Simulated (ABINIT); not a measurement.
# A GW run on SrTiO3 (Tausonite) in ABINIT, with inputs changed

Aim: change inputs of a GW run on SrTiO3 (Tausonite) and see what moves.

Method: PBE and many-body steps on it, plane waves, in ABINIT 10.8.3.

## (1) The starting structure

The structure is cubic, space group Pm-3m (No. 221). Conventional cell: a = 3.905 Å, b = 3.905 Å, c = 3.905 Å, α = 90.00°, β = 90.00°, γ = 90.00°. Nearest to Sr lie 12 O at 2.76 Å. Nearest to Ti lie 6 O at 1.95 Å. Nearest to O lie 2 Ti at 1.95 Å and 4 Sr at 2.76 Å. Farther neighbours and most contacts between anions are not listed.

The cell and positions come from the Crystallography Open Database and are kept as given unless a step says otherwise.

## (2) Screening, 4×4×4 mesh, 197 bands, screening to 190.5 eV

This step: ABINIT 10.8.3; RPA screening on PBE, plane waves, norm-conserving pseudopotentials.

The RPA dielectric matrix is built and inverted for each q.

File run.abi:

```
acell 3*1.0 Angstrom
rprim 
  3.905280000000 0.000000000000 0.000000000000
  0.000000000000 3.905280000000 0.000000000000
  0.000000000000 0.000000000000 3.905280000000
ntypat 3
znucl 38 22 8
natom 5
typat 1 2 3 3 3
xred 
  0.500000000000 0.500000000000 0.500000000000
  0.000000000000 0.000000000000 0.000000000000
  0.500000000000 0.000000000000 0.000000000000
  0.000000000000 0.500000000000 0.000000000000
  0.000000000000 0.000000000000 0.500000000000
pp_dirpath "pseudos"
pseudos "Sr.upf, Ti.upf, O.upf"
ecut 38
ngkpt 4 4 4
nshiftk 1
shiftk 0 0 0
kptopt 1
chksymbreak 0
istwfk *1
occopt 1
irdwfk 1
optdriver 3
nband 197
ecuteps 7
inclvkb 2
awtr 1
symchi 1
indata_prefix "in"
outdata_prefix "out"
tmpdata_prefix "tmp"
```

Started as:

```
$ OMP_NUM_THREADS=1 mpirun -n 8 abinit run.abi > log
```

Log:

```text
.Version 10.8.3 of ABINIT. v10.8.2 released Aug 2026.

 Symmetries : space group Pm -3 m (#221); Bravais cP (primitive cubic)
[... echo of the input left out ...]
== DATASET  1 ==================================================================
-   mpi_nproc: 8, omp_nthreads: 1 (-1 if OMP is not activated)

--- !DatasetInfo
iteration_state: {dtset: 1, }
dimensions: {natom: 5, nkpt: 10, mband: 197, nsppol: 1, nspinor: 1, nspden: 1, mpw: 4632, }
cutoff_energies: {ecut:  38.0, pawecutdg:  -1.0, }
electrons: {nelect:   4.00000000E+01, charge:   0.00000000E+00, occopt:   1.00000000E+00, tsmear:   1.00000000E-02, }

 SCREENING: Calculation of the susceptibility and dielectric matrices

 Based on a program developped by R.W. Godby, V. Olevano, G. Onida, and L. Reining.
 Incorporated in ABINIT by V. Olevano, G.-M. Rignanese, and M. Torrent.
.Using double precision arithmetic ; gwpc =  8

[... cell and pseudopotentials left out ...]
--------------------------------------------------------------------------------

 ==== K-mesh for the wavefunctions ====
 Number of points in the irreducible wedge :    10
[... list of points left out ...]
 Together with 48 symmetry operations and time-reversal symmetry
 yields    64 points in the full Brillouin Zone.

 ==== Q-mesh for the screening function ====
 Number of points in the irreducible wedge :    10
[... list of points left out ...]
 Together with 48 symmetry operations and time-reversal symmetry
 yields    64 points in the full Brillouin Zone.

 setmesh: FFT mesh size selected  =    30x   30x   30
          total number of points  =        27000

 vcoul_init : cutoff-mode = AUXILIARY_FUNCTION
 q-points for optical limit:   1
     1)      0.000010    0.000020    0.000030

- screening: taking advantage of time-reversal symmetry
- Maximum band index for partially occupied states nbvw = 20
- Remaining bands to be divided among processors   nbcw = 177
- Number of bands treated by each node ~22

 Number of electrons calculated from density =   40.0000; Expected =   40.0000
 average of density, n =  0.099519
 r_s =    1.3387
 omega_plasma =   30.4305 [eV]

 calculating chi0 at frequencies [eV] :
  1    0.000000E+00    0.000000E+00
  2    0.000000E+00    3.043050E+01

--------------------------------------------------------------------------------
  q-point number  1        q = ( 0.000000, 0.000000, 0.000000) [r.l.u.]
--------------------------------------------------------------------------------
[... chi0 elements left out ...]
 For q-point:  0.000010 0.000020 0.000030
  dielectric constant =   6.3915
  dielectric constant without local fields =   6.7756

  Average fulfillment of the sum rule on Im[epsilon] for q-point    1 :     75.07  [%]
[... wings left out ...]
  q-point number  2        q = ( 0.250000, 0.000000, 0.000000) [r.l.u.]
--------------------------------------------------------------------------------
[... chi0 elements left out ...]
  Average fulfillment of the sum rule on Im[epsilon] for q-point    2 :     83.03  [%]

 [... 8 further q-points ...]
```

Wall time 82 s (8 MPI ranks of Arm Neoverse V2, shared host); peak memory 2.4 GiB; 11 min of CPU time.

This step gave:

| Property | Result |
| --- | --- |
| ε∞ with local fields, on this mesh, along the program's q direction | 6.391 |
| the same without local fields | 6.776 |
| plasma frequency | 30.43 eV |
| plane waves in the screening matrix | 365 |

Local fields lower ε∞ by 6 %. On a Γ-centred mesh this coarse the value itself is usually too large, while a short band sum pulls it down.

## (3) Base

The self-energy is evaluated for the states that the input lists, and the levels follow from it, in one-shot runs by the linearised quasiparticle equation.

This step: G0W0 on PBE, plane waves, norm-conserving pseudopotentials.

Edit run.abi of step 2 so:

```diff
@@ -26,8 +26,17 @@
 irdwfk 1
-optdriver 3
+optdriver 4
 nband 197
+gwcalctyp 0
+ecutsigx 38
+symsigma 1
+nkptgw 2
+kptgw 
+  0.5000000000 0.5000000000 0.5000000000
+  0.0000000000 0.0000000000 0.0000000000
+bdgw 
+  18 23
+  18 23
 ecuteps 7
-inclvkb 2
-awtr 1
-symchi 1
+irdscr 1
+ppmodel 1
 indata_prefix "in"
```

Log:

```text
.Version 10.8.3 of ABINIT. v10.8.2 released Aug 2026.

 Symmetries : space group Pm -3 m (#221); Bravais cP (primitive cubic)
[... echo of the input left out ...]
== DATASET  1 ==================================================================
-   mpi_nproc: 8, omp_nthreads: 1 (-1 if OMP is not activated)

--- !DatasetInfo
iteration_state: {dtset: 1, }
dimensions: {natom: 5, nkpt: 10, mband: 197, nsppol: 1, nspinor: 1, nspden: 1, mpw: 4632, }
cutoff_energies: {ecut:  38.0, pawecutdg:  -1.0, }
electrons: {nelect:   4.00000000E+01, charge:   0.00000000E+00, occopt:   1.00000000E+00, tsmear:   1.00000000E-02, }

 SIGMA: Calculation of the GW corrections

 Based on a program developped by R.W. Godby, V. Olevano, G. Onida, and L. Reining.
 Incorporated in ABINIT by V. Olevano, G.-M. Rignanese, and M. Torrent.
.Using double precision arithmetic ; gwpc =  8

[... cell and pseudopotentials left out ...]
--------------------------------------------------------------------------------

 ==== K-mesh for the wavefunctions ====
 Number of points in the irreducible wedge :    10
[... list of points left out ...]
 Together with 48 symmetry operations and time-reversal symmetry
 yields    64 points in the full Brillouin Zone.

 ==== Q-mesh for screening function ====
 Number of points in the irreducible wedge :    10
[... list of points left out ...]
 Together with 48 symmetry operations and time-reversal symmetry
 yields    64 points in the full Brillouin Zone.

 vcoul_init : cutoff-mode = AUXILIARY_FUNCTION
 q-points for optical limit:   1
     1)      0.000010    0.000020    0.000030
 setmesh: FFT mesh size selected  =    45x   45x   45
          total number of points  =        91125

 Number of electrons calculated from density =   40.0000; Expected =   40.0000
 average of density, n =  0.099519
 r_s =    1.3387
 omega_plasma =   30.4305 [eV]

 === KS Band Gaps ===
  >>>> For spin  1
   Minimum direct gap =   2.2628 [eV], located at k-point      :   0.0000  0.0000  0.0000
   Fundamental gap    =   1.9077 [eV], Top of valence bands at :   0.5000  0.5000  0.5000
                                       Bottom of conduction at :   0.0000  0.0000  0.0000
 SIGMA fundamental parameters:
 PLASMON POLE MODEL  1
 number of plane-waves for SigmaX                 4457
 number of plane-waves for SigmaC and W            365
 number of plane-waves for wavefunctions          4457
 number of bands                                   197
 number of independent spin polarizations            1
 number of spinorial components                      1
 number of k-points in IBZ                          10
 number of q-points in IBZ                          10
 number of symmetry operations                      48
 number of k-points in BZ                           64
 number of q-points in BZ                           64
 number of frequencies for dSigma/dE                 9
 frequency step for dSigma/dE [eV]                0.25
 number of omega for Sigma on real axis              0
 max omega for Sigma on real axis  [eV]           0.00
 zcut for avoiding poles [eV]                     0.10

 EPSILON^-1 parameters (SCR file):
 dimension of the eps^-1 matrix on file            365
 dimension of the eps^-1 matrix used               365
 number of plane-waves for wavefunctions          4457
 number of bands                                   197
 number of q-points in IBZ                          10
 number of frequencies                               2
 number of real frequencies                          1
 number of imag frequencies                          1

 matrix elements of self-energy operator (all in [eV])

 Perturbative Calculation

--- !SelfEnergy_ee
iteration_state: {dtset: 1, }
kpoint     : [   0.500,    0.500,    0.500, ]
spin       : 1
KS_gap     :    4.517
QP_gap     :    6.363
Delta_QP_KS:    1.846
data: !SigmaeeData |
     Band     E0 <VxcDFT>   SigX SigC(E0)      Z dSigC/dE  Sig(E)    E-E0       E
       18   6.925 -20.195 -25.189   4.746   0.767  -0.305 -20.384  -0.190   6.736
       19   6.925 -20.195 -25.189   4.746   0.767  -0.305 -20.384  -0.190   6.736
       20   6.925 -20.195 -25.189   4.746   0.767  -0.305 -20.384  -0.190   6.736
       21  11.442 -21.983 -12.959  -6.731   0.722  -0.385 -20.327   1.656  13.098
       22  11.442 -21.983 -12.959  -6.731   0.722  -0.385 -20.327   1.656  13.098
       23  11.442 -21.983 -12.959  -6.731   0.722  -0.385 -20.327   1.656  13.098

--- !SelfEnergy_ee
iteration_state: {dtset: 1, }
kpoint     : [   0.000,    0.000,    0.000, ]
spin       : 1
KS_gap     :    2.263
QP_gap     :    3.853
Delta_QP_KS:    1.590
data: !SigmaeeData |
     Band     E0 <VxcDFT>   SigX SigC(E0)      Z dSigC/dE  Sig(E)    E-E0       E
[...]
21   8.833 -18.883 -11.450  -5.663   0.781  -0.281 -17.500   1.382  10.215
       22   8.833 -18.883 -11.450  -5.663   0.781  -0.281 -17.500   1.382  10.215
       23   8.833 -18.883 -11.450  -5.663   0.781  -0.281 -17.500   1.382  10.215

== END DATASET(S) ==============================================================
================================================================================

 -outvars: echo values of variables after computation  --------
           etotal      0.0000000000E+00
            nband         197
             nkpt          10
          spgroup         221
 [... the other variables as echoed above ...]

 Calculation completed.
```

Elapsed: 19 s, on 8 MPI ranks; peak memory 2.4 GiB; 2.5 min of CPU time.

This step gave:

| Item | Value |
| --- | --- |
| G0W0 gap on the points computed | 3.479 eV |
| starting gap on the mesh | 1.908 eV |
| k of the valence top | 0.5, 0.5, 0.5 |
| k of the conduction bottom | 0, 0, 0 |
| Z at the valence top | 0.767 |
| Z at the conduction bottom | 0.781 |
| least direct G0W0 gap on the computed points | 3.852 eV |

The gap on the mesh goes from 1.91 eV to 3.48 eV, a correction of +1.57 eV.

## (4) Coulomb singularity

Edit run.abi of step 3 so:

```diff
@@ -41,2 +41,3 @@
 ppmodel 1
+gw_icutcoul 0
 indata_prefix "in"
```

Log:

```text
.Version 10.8.3 of ABINIT. v10.8.2 released Aug 2026.

 Symmetries : space group Pm -3 m (#221); Bravais cP (primitive cubic)
[... echo of the input left out ...]
== DATASET  1 ==================================================================
-   mpi_nproc: 8, omp_nthreads: 1 (-1 if OMP is not activated)

--- !DatasetInfo
iteration_state: {dtset: 1, }
dimensions: {natom: 5, nkpt: 10, mband: 197, nsppol: 1, nspinor: 1, nspden: 1, mpw: 4632, }
cutoff_energies: {ecut:  38.0, pawecutdg:  -1.0, }
electrons: {nelect:   4.00000000E+01, charge:   0.00000000E+00, occopt:   1.00000000E+00, tsmear:   1.00000000E-02, }

 SIGMA: Calculation of the GW corrections

 Based on a program developped by R.W. Godby, V. Olevano, G. Onida, and L. Reining.
 Incorporated in ABINIT by V. Olevano, G.-M. Rignanese, and M. Torrent.
.Using double precision arithmetic ; gwpc =  8

[... cell and pseudopotentials left out ...]
--------------------------------------------------------------------------------

 ==== K-mesh for the wavefunctions ====
 Number of points in the irreducible wedge :    10
[... list of points left out ...]
 Together with 48 symmetry operations and time-reversal symmetry
 yields    64 points in the full Brillouin Zone.

 ==== Q-mesh for screening function ====
 Number of points in the irreducible wedge :    10
[... list of points left out ...]
 Together with 48 symmetry operations and time-reversal symmetry
 yields    64 points in the full Brillouin Zone.

 === Spherical cutoff ===

  Cutoff radius .........    18.3125 [Bohr]
  Volume of the sphere ..   25723.68 [Bohr^3]
 q-points for optical limit:   1
     1)      0.000010    0.000020    0.000030
 setmesh: FFT mesh size selected  =    45x   45x   45
          total number of points  =        91125

[...]
number of omega for Sigma on real axis              0
 max omega for Sigma on real axis  [eV]           0.00
 zcut for avoiding poles [eV]                     0.10

 EPSILON^-1 parameters (SCR file):
 dimension of the eps^-1 matrix on file            365
 dimension of the eps^-1 matrix used               365
 number of plane-waves for wavefunctions          4457
 number of bands                                   197
 number of q-points in IBZ                          10
 number of frequencies                               2
 number of real frequencies                          1
 number of imag frequencies                          1

 matrix elements of self-energy operator (all in [eV])

 Perturbative Calculation

--- !SelfEnergy_ee
iteration_state: {dtset: 1, }
kpoint     : [   0.500,    0.500,    0.500, ]
spin       : 1
KS_gap     :    4.517
QP_gap     :    6.700
Delta_QP_KS:    2.183
data: !SigmaeeData |
     Band     E0 <VxcDFT>   SigX SigC(E0)      Z dSigC/dE  Sig(E)    E-E0       E
       18   6.925 -20.195 -25.201   4.579   0.776  -0.289 -20.526  -0.332   6.594
       19   6.925 -20.195 -25.201   4.579   0.776  -0.289 -20.526  -0.332   6.594
       20   6.925 -20.195 -25.201   4.579   0.776  -0.289 -20.526  -0.332   6.594
[...]
--- !SelfEnergy_ee
iteration_state: {dtset: 1, }
kpoint     : [   0.000,    0.000,    0.000, ]
spin       : 1
KS_gap     :    2.263
QP_gap     :    4.139
Delta_QP_KS:    1.876
data: !SigmaeeData |
     Band     E0 <VxcDFT>   SigX SigC(E0)      Z dSigC/dE  Sig(E)    E-E0       E
[...]
22   8.833 -18.883 -11.478  -5.469   0.788  -0.269 -17.358   1.525  10.358
       23   8.833 -18.883 -11.478  -5.469   0.788  -0.269 -17.358   1.525  10.358

== END DATASET(S) ==============================================================
================================================================================

 -outvars: echo values of variables after computation  --------
           etotal      0.0000000000E+00
            nband         197
             nkpt          10
          spgroup         221
 [... the other variables as echoed above ...]

 Calculation completed.
```

The job ended after 19 s (8 MPI ranks; peak memory 2.4 GiB; 2.5 min of CPU time).

This step gave:

```
G0W0 gap on the points computed              : 3.764 eV
starting gap on the mesh                     : 1.908 eV
k of the valence top                         : 0.5, 0.5, 0.5
k of the conduction bottom                   : 0, 0, 0
Z at the valence top                         : 0.776
Z at the conduction bottom                   : 0.788
least direct G0W0 gap on the computed points : 4.139 eV
```

Against G0W0 in ABINIT (4×4×4 mesh, 197 bands, screening to 190.5 eV, Godby-Needs plasmon pole), the gap moves by +0.285 eV.

## (5) The runs together

Times are wall times on 8 MPI ranks of Arm Neoverse V2, shared host, good to a factor of about two. A run's time includes the screening step that it read.

| run | mesh | bands | screening cutoff (eV) | DFT gap (eV) | gap on the mesh (eV) | direct (eV) | ε∞ used | time |
| --- | --- | --- | --- | --- | --- | --- | --- | --- |
| base | 4×4×4 | 197 | 190.5 | 1.908 | 3.479 | 3.852 | 6.39 | 1.7 min |
| Coulomb singularity | 4×4×4 | 197 | 190.5 | 1.908 | 3.764 | 4.139 | 6.39 | 1.7 min |

## (6) Outcome

| Property | Result |
| --- | --- |
| base | 3.479 eV |
| Coulomb singularity | 3.764 eV |
| known limits | not at the basis limit; no spin-orbit coupling; coarse k mesh |

In words: Coulomb singularity: +0.285 eV against base (keys changed: gw_icutcoul). Bands and cutoff are finite, so the gap is not at the basis limit. The miss can reach some tenths of an eV and take either sign; the mesh is an error of its own. In the G0W0 runs levels were corrected at 2 k points alone, so a gap called «on the mesh» is the least over those, and an edge elsewhere would be missed. The 4×4×4 mesh is coarse for this cell, which bears on the long-range parts of exchange and screening. This is the ideal cubic cell; many perovskites, halides above all, are cubic only on average, and local tilts or off-centring can widen the gap. The many-body steps are scalar-relativistic: spin-orbit coupling is not in them.

[Paths, hosts, dates, memory and timing lines, banners, echoed tables and standing remarks are left out of the program output.]

[Logs are printed without paths, hosts, clocks, repeated set-up lines and the standing remarks that a program may print on its own settings, such as how far it seeks lower states.]

[Runs of the session that timed out or met a known fault of the program may be left out.]

[Hosts, paths, dates, database ids (printed as entryN), source tags and the programs' standing remarks are cut or masked in the printed files.]

[G0W0 gaps are taken among the corrected bands and points alone; a level outside them can change the order at an edge.]

[Where the unnamed code stands beside ABINIT at settings called matched, ABINIT's density can come from a denser mesh and the files from another edition; pairs whose starting gaps differed by over 0.03 eV were left out, so agreement reads better than it is.]
